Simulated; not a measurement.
```yaml
crystal:
  lattice:
    - [3.2601878, -4.2576715, 0.0]
    - [3.2601878, 4.2576715, 0.0]
    - [-1.0339354, 0.0, 4.5761156]
  atoms:
    - { symbol: Sc, position: [0.30967525, 0.69032475, 0.0] }
    - { symbol: Sc, position: [0.69032475, 0.30967525, 0.0] }
    - { symbol: Si, position: [0.22371875, 0.22371875, 0.40802284] }
    - { symbol: Si, position: [0.77628125, 0.77628125, 0.59197716] }
    - { symbol: O, position: [0.92151939, 0.60672461, 0.78659106] }
    - { symbol: O, position: [0.39327539, 0.07848061, 0.21340894] }
    - { symbol: O, position: [0.07848061, 0.39327539, 0.21340894] }
    - { symbol: O, position: [0.60672461, 0.92151939, 0.78659106] }
    - { symbol: O, position: [0.0, 0.0, 0.5] }
    - { symbol: O, position: [0.60631893, 0.60631893, 0.28014146] }
    - { symbol: O, position: [0.39368107, 0.39368107, 0.71985854] }
basis:
  ecutwfc: 500
  xc_grid: 2
hamiltonian:
  xc: r2scan
  pseudopotentials: { kind: paw, paw: { folder: soft_1 } }
kpoints:
  mp_grid: { grid: [5, 5, 6] }
scf:
  occupations: { method: fermi_dirac, width: 0.01 }
  max_iter: 150
output:
  forces: true
  stress: true
relax:
  f_tol: 0.01
  max_steps: 60
  cell: {}
checkpoint:
  write: "../r2scan.run"
  compress: false
  write_wavefunctions: false
  write_every: 100000
# title: Sc2Si2O7 (C2/m) as a reference phase
# method: plane-wave PAW DFT, r2SCAN; relaxation of a reference phase for chemical potentials; PAW set soft_1
# program: unnamed code
# settings: cutoff 500 eV, 5×5×6 k-mesh, smearing width 0.01 eV, PAW set soft 1
# cost: 1 run, 23 s in all on 4 threads of Intel Xeon Platinum 8488C (Sapphire Rapids), shared host (the runs of this entry)
# formation energy from Sc (hcp), Si (diamond) and O (O2 molecule): -3.443 eV/atom
# volume per atom, start and end: 11.55 and 11.51 Å³
# cell vectors at the end, lengths: 5.356, 5.356, 4.689 Å
```

Measured cost of this study's runs, whether or not they are used above (2 atoms, cutoff 500 eV), all on 2 threads of Arm Neoverse V2, shared host:

| run | level | formula | k-mesh | wall time |
| --- | --- | --- | --- | --- |
| cell relaxation | r2SCAN | Sc | 13×13×8 | 22 s |
| relaxation of atoms | r2SCAN, spin-polarised | O | 1×1×1 | 3.1 min |
| cell relaxation | r2SCAN | Si | 9×9×9 | 6 s |

[Logs are printed without paths, hosts, clocks, repeated set-up lines and the standing remarks that a program may print on its own settings, such as how far it seeks lower states.]

[Hosts, paths, dates, database ids (printed as entryN), source tags and the programs' standing remarks are cut or masked in the printed files.]
